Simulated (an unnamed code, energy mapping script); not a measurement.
# Spin model of EuFe2P2 from collinear orders, part 2 of 3

Aim: the exchange couplings of EuFe2P2 from the energies of a few collinear orders, and the ordering temperature that they give.

PBE with U = 9 eV on Eu f, ortho-atomic projectors; plane waves, U on orthogonalised atomic orbitals unless named otherwise, collinear spin, no spin–orbit coupling.

So far. Step 3 (Run 1 (parallel; cell A, 10 atoms)): The run ends ferromagnetic. Step 4 (Order 2: compensated +−, cell A of 10 atoms): The run ends antiferromagnetic, 7.16 meV a magnetic atom above the parallel order of its cell (energies taken at zero occupation width, not the printed F).

## 5. Parallel start in cell B (10 atoms)

The parallel order again, as the reference for this cell.

This run holds the same structure in another cell (a 3.776 → 5.340 Å, b 6.025 → 5.340 Å, c 7.552 → 6.025 Å, α 108.3 → 90.0°, β 90.0 → 116.3°, γ 108.3 → 90.0°).

Input file input.yaml:

```yaml
crystal:
  lattice:
    - [-3.775972326, 3.775972326, 0.0]
    - [3.775972326, 3.775972326, 0.0]
    - [1.887986163, -1.887986163, -5.401146499]
  atoms:
    - { symbol: Eu, position: [0.0, 0.0, 0.0], spin: 7.0 }
    - { symbol: Eu, position: [0.5, 0.5, 0.0], spin: 7.0 }
    - { symbol: Fe, position: [0.0, 0.25, 0.5] }
    - { symbol: Fe, position: [0.5, 0.75, 0.5] }
    - { symbol: Fe, position: [0.5, 0.25, 0.5] }
    - { symbol: Fe, position: [0.0, 0.75, 0.5] }
    - { symbol: P, position: [0.34930883, 0.0, 0.69861766] }
    - { symbol: P, position: [0.84930883, 0.5, 0.69861766] }
    - { symbol: P, position: [0.65069117, 0.0, 0.30138234] }
    - { symbol: P, position: [0.15069117, 0.5, 0.30138234] }
magnetization:
  spin_polarized: true
kpoints:
  mp_grid: { grid: [7, 6, 7] }
hamiltonian:
  xc: pbe
  hubbard:
    sites:
      - { species: Eu, l: f, u_eff: 9.0 }
      - { site: 0, l: f, u_eff: 9.0, starting_ns: [{ spin: up, occupation_matrix: eu1_major }, { spin: down, occupation_matrix: eu1_minor }] }
      - { site: 1, l: f, u_eff: 9.0, starting_ns: [{ spin: up, occupation_matrix: eu1_major }, { spin: down, occupation_matrix: eu1_minor }] }
    projectors: ortho-atomic
    occupation_matrices:
      eu1_major:
        matrix:
          - [0.995, 0.0, 0.0, 0.0, 0.0, 0.0, 0.0]
          - [0.0, 0.993, 0.0, 0.0, 0.0, -0.001, 0.0]
          - [0.0, 0.0, 0.993, 0.0, 0.0, 0.0, 0.001]
          - [0.0, 0.0, 0.0, 0.992, 0.0, 0.0, 0.0]
          - [0.0, 0.0, 0.0, 0.0, 0.987, 0.0, 0.0]
          - [0.0, -0.001, 0.0, 0.0, 0.0, 0.993, 0.0]
          - [0.0, 0.0, 0.001, 0.0, 0.0, 0.0, 0.993]
      eu1_minor:
        matrix:
          - [0.002, 0.0, 0.0, 0.0, 0.0, 0.0, 0.0]
          - [0.0, 0.002, 0.0, 0.0, 0.0, 0.0, 0.0]
          - [0.0, 0.0, 0.002, 0.0, 0.0, 0.0, 0.0]
          - [0.0, 0.0, 0.0, 0.001, 0.0, 0.0, 0.0]
          - [0.0, 0.0, 0.0, 0.0, 0.003, 0.0, 0.0]
          - [0.0, 0.0, 0.0, 0.0, 0.0, 0.001, 0.0]
          - [0.0, 0.0, 0.0, 0.0, 0.0, 0.0, 0.001]
scf:
  occupations: { method: fermi_dirac, width: 0.1 }
output:
  eigenvalues: true
```

On the command line:

```sh
$ dft run input.yaml --threads 4 --pin off --max-ram 8192MiB --backend cpu --events-out ev --progress --plain --runs-dir out
```

Numbers of over 12 decimals in the logs are rounded to 6 here.

Log:

```text
[...]
Crystal: 10 atoms, lattice volume = 154.019 Å³
Basis set: ecut = 420 eV, 2983 PW (Γ)
Bands: 80, of which v1, the nominal top of the filled ones, is band 59 counted from 1 (58 counted from 0)
Symmetry: 16 space group operations
[...]
k-points: 64 of 294
[...]
Starting moments: Σ|m| = 14 μB on 2 of 10 sites
[...]
k-point 1 ↑: bands = [... 55 lower, 12.5811, 12.6892, 12.8126, 13.6431, 13.6654, 13.8975, 13.9627, 14.0954, ... 17 higher]
  k-point 2 ↑: bands = [... 55 lower, 12.6355, 12.7238, 12.7670, 13.2763, 13.7496, 13.8627, 14.0210, 14.0963, ... 17 higher]
  k-point 63 ↓: bands = [... 55 lower, 15.9861, 16.6797, 16.6797, 17.2370, 17.2370, 18.4619, 18.4619, 18.8886, ... 17 higher]
Occupation matrices written to <dir>
[key lines of the parts left out:]
SCF converged after 19 iterations
Magnetization: 13.9751 μB (65.9876 up, 52.0124 down)
Free energy (F): -38485.555078 eV
Fermi energy:    14.664046 eV
```

Elapsed: 56 s, on 4 threads of Arm Neoverse V2, shared host; peak memory 1.6 GiB.

The run ends ferromagnetic. For each magnetic atom its energy differs from the parallel run of the first cell by 0.57 meV, an error that one common reference would have brought in.

## 6. Run 4 (compensated +−; cell B, 10 atoms)

This order reverses 4 of the 4 neighbours at 3.78 Å, 0 of the 4 neighbours at 5.34 Å and 4 of the 8 neighbours at 6.03 Å, counted for an average magnetic atom.

input.yaml, as its differences from that of step 5:

```diff
@@ -7,3 +7,3 @@
     - { symbol: Eu, position: [0.0, 0.0, 0.0], spin: 7.0 }
-    - { symbol: Eu, position: [0.5, 0.5, 0.0], spin: 7.0 }
+    - { symbol: Eu, position: [0.5, 0.5, 0.0], spin: -7.0 }
     - { symbol: Fe, position: [0.0, 0.25, 0.5] }
@@ -26,3 +26,3 @@
       - { site: 0, l: f, u_eff: 9.0, starting_ns: [{ spin: up, occupation_matrix: eu1_major }, { spin: down, occupation_matrix: eu1_minor }] }
-      - { site: 1, l: f, u_eff: 9.0, starting_ns: [{ spin: up, occupation_matrix: eu1_major }, { spin: down, occupation_matrix: eu1_minor }] }
+      - { site: 1, l: f, u_eff: 9.0, starting_ns: [{ spin: up, occupation_matrix: eu1_minor }, { spin: down, occupation_matrix: eu1_major }] }
     projectors: ortho-atomic
```

Log:

```text
[...]
Crystal: 10 atoms, lattice volume = 154.019 Å³
Basis set: ecut = 420 eV, 2983 PW (Γ)
Bands: 80, of which v1, the nominal top of the filled ones, is band 59 counted from 1 (58 counted from 0)
Symmetry: 8 space group operations
[...]
k-points: 64 of 294
[...]
Starting moments: Σ|m| = 14 μB on 2 of 10 sites
[...]
k-point 1 ↑: bands = [... 55 lower, 14.0817, 14.0918, 14.2380, 14.2612, 14.5438, 14.5459, 15.2898, 15.4454, ... 17 higher]
  k-point 2 ↑: bands = [... 55 lower, 14.0828, 14.0897, 14.2359, 14.2779, 14.6728, 14.6740, 15.2898, 15.5978, ... 17 higher]
  k-point 63 ↓: bands = [... 55 lower, 13.5703, 13.5992, 14.1706, 14.2005, 15.1933, 15.2536, 15.7829, 15.9950, ... 17 higher]
Occupation matrices written to <dir>
[key lines of the parts left out:]
SCF converged after 16 iterations
Magnetization: 0.0000 μB (59.0000 up, 59.0000 down)
Free energy (F): -38485.536812 eV
Fermi energy:    14.670800 eV
```

The job ended after 21 s (4 threads; peak memory 1.5 GiB; 83 s of CPU time).

The run ends antiferromagnetic, 8.52 meV a magnetic atom above the parallel order of its cell (energies taken at zero occupation width, not the printed F).

## 7. Run 5 (parallel; cell C, 10 atoms)

The parallel order again, as the reference for this cell.

This run holds the same structure in another cell (a 5.340 → 3.776 Å, b 5.340 → 3.776 Å, c 6.025 → 10.802 Å, β 116.3 → 90.0°).

Input file input.yaml:

```yaml
crystal:
  lattice:
    - [0.0, -3.775972326, 0.0]
    - [-3.775972326, 0.0, 0.0]
    - [0.0, 0.0, -10.802292998]
  atoms:
    - { symbol: Eu, position: [0.5, 0.5, 0.5], spin: 7.0 }
    - { symbol: Eu, position: [0.0, 0.0, 0.0], spin: 7.0 }
    - { symbol: Fe, position: [0.0, 0.5, 0.25] }
    - { symbol: Fe, position: [0.5, 0.0, 0.75] }
    - { symbol: Fe, position: [0.5, 0.0, 0.25] }
    - { symbol: Fe, position: [0.0, 0.5, 0.75] }
    - { symbol: P, position: [0.5, 0.5, 0.84930883] }
    - { symbol: P, position: [0.0, 0.0, 0.34930883] }
    - { symbol: P, position: [0.5, 0.5, 0.15069117] }
    - { symbol: P, position: [0.0, 0.0, 0.65069117] }
magnetization:
  spin_polarized: true
kpoints:
  mp_grid: { grid: [8, 8, 3] }
hamiltonian:
  xc: pbe
  hubbard:
    sites:
      - { species: Eu, l: f, u_eff: 9.0 }
      - { site: 0, l: f, u_eff: 9.0, starting_ns: [{ spin: up, occupation_matrix: eu1_major }, { spin: down, occupation_matrix: eu1_minor }] }
      - { site: 1, l: f, u_eff: 9.0, starting_ns: [{ spin: up, occupation_matrix: eu1_major }, { spin: down, occupation_matrix: eu1_minor }] }
    projectors: ortho-atomic
    occupation_matrices:
      eu1_major:
        matrix:
          - [0.995, 0.0, 0.0, 0.0, 0.0, 0.0, 0.0]
          - [0.0, 0.993, 0.0, 0.0, 0.0, -0.001, 0.0]
          - [0.0, 0.0, 0.993, 0.0, 0.0, 0.0, 0.001]
          - [0.0, 0.0, 0.0, 0.992, 0.0, 0.0, 0.0]
          - [0.0, 0.0, 0.0, 0.0, 0.987, 0.0, 0.0]
          - [0.0, -0.001, 0.0, 0.0, 0.0, 0.993, 0.0]
          - [0.0, 0.0, 0.001, 0.0, 0.0, 0.0, 0.993]
      eu1_minor:
        matrix:
          - [0.002, 0.0, 0.0, 0.0, 0.0, 0.0, 0.0]
          - [0.0, 0.002, 0.0, 0.0, 0.0, 0.0, 0.0]
          - [0.0, 0.0, 0.002, 0.0, 0.0, 0.0, 0.0]
          - [0.0, 0.0, 0.0, 0.001, 0.0, 0.0, 0.0]
          - [0.0, 0.0, 0.0, 0.0, 0.003, 0.0, 0.0]
          - [0.0, 0.0, 0.0, 0.0, 0.0, 0.001, 0.0]
          - [0.0, 0.0, 0.0, 0.0, 0.0, 0.0, 0.001]
scf:
  occupations: { method: fermi_dirac, width: 0.1 }
output:
  eigenvalues: true
```

Log:

```text
[...]
Crystal: 10 atoms, lattice volume = 154.019 Å³
Basis set: ecut = 420 eV, 2965 PW (Γ)
Bands: 80, of which v1, the nominal top of the filled ones, is band 59 counted from 1 (58 counted from 0)
Symmetry: 32 space group operations
[...]
k-points: 30 of 192
[...]
Starting moments: Σ|m| = 14 μB on 2 of 10 sites
[...]
k-point 1 ↑: bands = [... 55 lower, 12.1195, 13.1781, 13.5955, 13.9126, 14.0857, 14.2716, 14.2859, 14.5554, ... 17 higher]
  k-point 2 ↑: bands = [... 55 lower, 12.1159, 13.1864, 13.8505, 13.9312, 13.9535, 14.1038, 14.1640, 14.3243, ... 17 higher]
  k-point 29 ↓: bands = [... 55 lower, 14.1000, 15.5693, 15.5693, 15.5801, 15.5801, 19.8048, 19.8048, 20.6263, ... 17 higher]
Occupation matrices written to <dir>
[key lines of the parts left out:]
SCF converged after 16 iterations
Magnetization: 13.9518 μB (65.9759 up, 52.0241 down)
Free energy (F): -38485.552307 eV
Fermi energy:    14.664874 eV
```

Wall time 21 s (4 threads); peak memory 1.1 GiB; 78 s of CPU time.

The run ends ferromagnetic. For each magnetic atom its energy differs from the parallel run of the first cell by 3.70 meV, an error that one common reference would have brought in.

## 8. Order 6: compensated +−, cell C of 10 atoms

This order reverses 0 of the 4 neighbours at 3.78 Å, 0 of the 4 neighbours at 5.34 Å and 8 of the 8 neighbours at 6.03 Å, counted for an average magnetic atom.

input.yaml, as its differences from that of step 7:

```diff
@@ -7,3 +7,3 @@
     - { symbol: Eu, position: [0.5, 0.5, 0.5], spin: 7.0 }
-    - { symbol: Eu, position: [0.0, 0.0, 0.0], spin: 7.0 }
+    - { symbol: Eu, position: [0.0, 0.0, 0.0], spin: -7.0 }
     - { symbol: Fe, position: [0.0, 0.5, 0.25] }
@@ -26,3 +26,3 @@
       - { site: 0, l: f, u_eff: 9.0, starting_ns: [{ spin: up, occupation_matrix: eu1_major }, { spin: down, occupation_matrix: eu1_minor }] }
-      - { site: 1, l: f, u_eff: 9.0, starting_ns: [{ spin: up, occupation_matrix: eu1_major }, { spin: down, occupation_matrix: eu1_minor }] }
+      - { site: 1, l: f, u_eff: 9.0, starting_ns: [{ spin: up, occupation_matrix: eu1_minor }, { spin: down, occupation_matrix: eu1_major }] }
     projectors: ortho-atomic
```

Log:

```text
[...]
Crystal: 10 atoms, lattice volume = 154.019 Å³
Basis set: ecut = 420 eV, 2965 PW (Γ)
Bands: 80, of which v1, the nominal top of the filled ones, is band 59 counted from 1 (58 counted from 0)
Symmetry: 16 space group operations
[...]
k-points: 30 of 192
[...]
Starting moments: Σ|m| = 14 μB on 2 of 10 sites
[...]
k-point 1 ↑: bands = [... 55 lower, 14.5557, 14.5557, 14.7215, 14.7215, 15.2869, 15.2869, 15.4413, 16.2303, ... 17 higher]
  k-point 2 ↑: bands = [... 55 lower, 14.3332, 14.3850, 14.5579, 15.0978, 15.1925, 15.4033, 15.5064, 15.6197, ... 17 higher]
  k-point 29 ↓: bands = [... 55 lower, 13.9772, 13.9772, 14.0685, 14.0718, 14.0905, 14.1035, 14.1175, 14.3526, ... 17 higher]
Occupation matrices written to <dir>
[key lines of the parts left out:]
SCF converged after 15 iterations
Magnetization: 0.0000 μB (59.0000 up, 59.0000 down)
Free energy (F): -38485.544663 eV
Fermi energy:    14.668841 eV
```

Elapsed: 18 s, on 4 threads; peak memory 1.1 GiB.

The run ends antiferromagnetic, 3.52 meV a magnetic atom above the parallel order of its cell (energies taken at zero occupation width, not the printed F).

## 9. Order 7: parallel, cell D of 15 atoms

The parallel order again, as the reference for this cell.

Input file input.yaml:

```yaml
crystal:
  lattice:
    - [3.775972326, -3.775972326, 0.0]
    - [1.887986163, -1.887986163, -5.401146499]
    - [7.551944652, 3.775972326, 0.0]
  atoms:
    - { symbol: Eu, position: [0.0, 0.0, 0.0], spin: 7.0 }
    - { symbol: Eu, position: [0.333333333, 0.0, 0.333333333], spin: 7.0 }
    - { symbol: Eu, position: [0.666666667, 0.0, 0.666666667], spin: 7.0 }
    - { symbol: Fe, position: [0.916666667, 0.5, 0.166666667] }
    - { symbol: Fe, position: [0.25, 0.5, 0.5] }
    - { symbol: Fe, position: [0.583333333, 0.5, 0.833333333] }
    - { symbol: Fe, position: [0.416666667, 0.5, 0.166666667] }
    - { symbol: Fe, position: [0.75, 0.5, 0.5] }
    - { symbol: Fe, position: [0.083333333, 0.5, 0.833333333] }
    - { symbol: P, position: [0.65069117, 0.69861766, 0.0] }
    - { symbol: P, position: [0.984024503, 0.69861766, 0.333333333] }
    - { symbol: P, position: [0.317357837, 0.69861766, 0.666666667] }
    - { symbol: P, position: [0.34930883, 0.30138234, 0.0] }
    - { symbol: P, position: [0.682642163, 0.30138234, 0.333333333] }
    - { symbol: P, position: [0.015975497, 0.30138234, 0.666666667] }
magnetization:
  spin_polarized: true
kpoints:
  mp_grid: { grid: [7, 7, 7] }
hamiltonian:
  xc: pbe
  hubbard:
    sites:
      - { species: Eu, l: f, u_eff: 9.0 }
      - { site: 0, l: f, u_eff: 9.0, starting_ns: [{ spin: up, occupation_matrix: eu1_major }, { spin: down, occupation_matrix: eu1_minor }] }
      - { site: 1, l: f, u_eff: 9.0, starting_ns: [{ spin: up, occupation_matrix: eu1_major }, { spin: down, occupation_matrix: eu1_minor }] }
      - { site: 2, l: f, u_eff: 9.0, starting_ns: [{ spin: up, occupation_matrix: eu1_major }, { spin: down, occupation_matrix: eu1_minor }] }
    projectors: ortho-atomic
    occupation_matrices:
      eu1_major:
        matrix:
          - [0.995, 0.0, 0.0, 0.0, 0.0, 0.0, 0.0]
          - [0.0, 0.993, 0.0, 0.0, 0.0, -0.001, 0.0]
          - [0.0, 0.0, 0.993, 0.0, 0.0, 0.0, 0.001]
          - [0.0, 0.0, 0.0, 0.992, 0.0, 0.0, 0.0]
          - [0.0, 0.0, 0.0, 0.0, 0.987, 0.0, 0.0]
          - [0.0, -0.001, 0.0, 0.0, 0.0, 0.993, 0.0]
          - [0.0, 0.0, 0.001, 0.0, 0.0, 0.0, 0.993]
      eu1_minor:
        matrix:
          - [0.002, 0.0, 0.0, 0.0, 0.0, 0.0, 0.0]
          - [0.0, 0.002, 0.0, 0.0, 0.0, 0.0, 0.0]
          - [0.0, 0.0, 0.002, 0.0, 0.0, 0.0, 0.0]
          - [0.0, 0.0, 0.0, 0.001, 0.0, 0.0, 0.0]
          - [0.0, 0.0, 0.0, 0.0, 0.003, 0.0, 0.0]
          - [0.0, 0.0, 0.0, 0.0, 0.0, 0.001, 0.0]
          - [0.0, 0.0, 0.0, 0.0, 0.0, 0.0, 0.001]
scf:
  occupations: { method: fermi_dirac, width: 0.1 }
output:
  eigenvalues: true
```

Log:

```text
[...]
Crystal: 15 atoms, lattice volume = 231.028 Å³
Basis set: ecut = 420 eV, 4449 PW (Γ)
Bands: 119, of which v1, the nominal top of the filled ones, is band 89 counted from 1 (88 counted from 0)
Symmetry: 24 space group operations
[...]
k-points: 64 of 343
[...]
Starting moments: Σ|m| = 21 μB on 3 of 15 sites
[...]
k-point 1 ↑: bands = [... 85 lower, 13.1175, 13.2597, 13.3773, 13.5715, 13.6023, 13.6764, 13.7019, 13.8823, ... 26 higher]
  k-point 2 ↑: bands = [... 85 lower, 12.9545, 13.4047, 13.4659, 13.7429, 13.7505, 13.8123, 13.8350, 13.8497, ... 26 higher]
  k-point 63 ↓: bands = [... 85 lower, 16.6928, 16.8915, 16.8915, 17.2089, 17.2089, 17.3585, 17.3585, 19.0650, ... 26 higher]
Occupation matrices written to <dir>
[key lines of the parts left out:]
SCF converged after 15 iterations
Magnetization: 20.9514 μB (98.9757 up, 78.0243 down)
Free energy (F): -57728.332473 eV
Fermi energy:    14.661891 eV
```

The job ended after 91 s (4 threads; peak memory 3.1 GiB; 5.8 min of CPU time).

The run ends ferromagnetic. For each magnetic atom its energy differs from the parallel run of the first cell by 1.07 meV, an error that one common reference would have brought in.

[end of part 2 of 3]

[Logs and program files are shortened in this print: banners, set-up blocks, solver, clock and traceback lines can be left out without a mark of their own.]

[Logs are printed without paths, hosts, clocks, repeated set-up lines and the standing remarks that a program may print on its own settings, such as how far it seeks lower states.]

[Hosts, paths, dates, database ids (printed as entryN), source tags and the programs' standing remarks are cut or masked in the printed files.]

[Where a cell is said to come from a database of computed structures, the database is the Materials Project.]
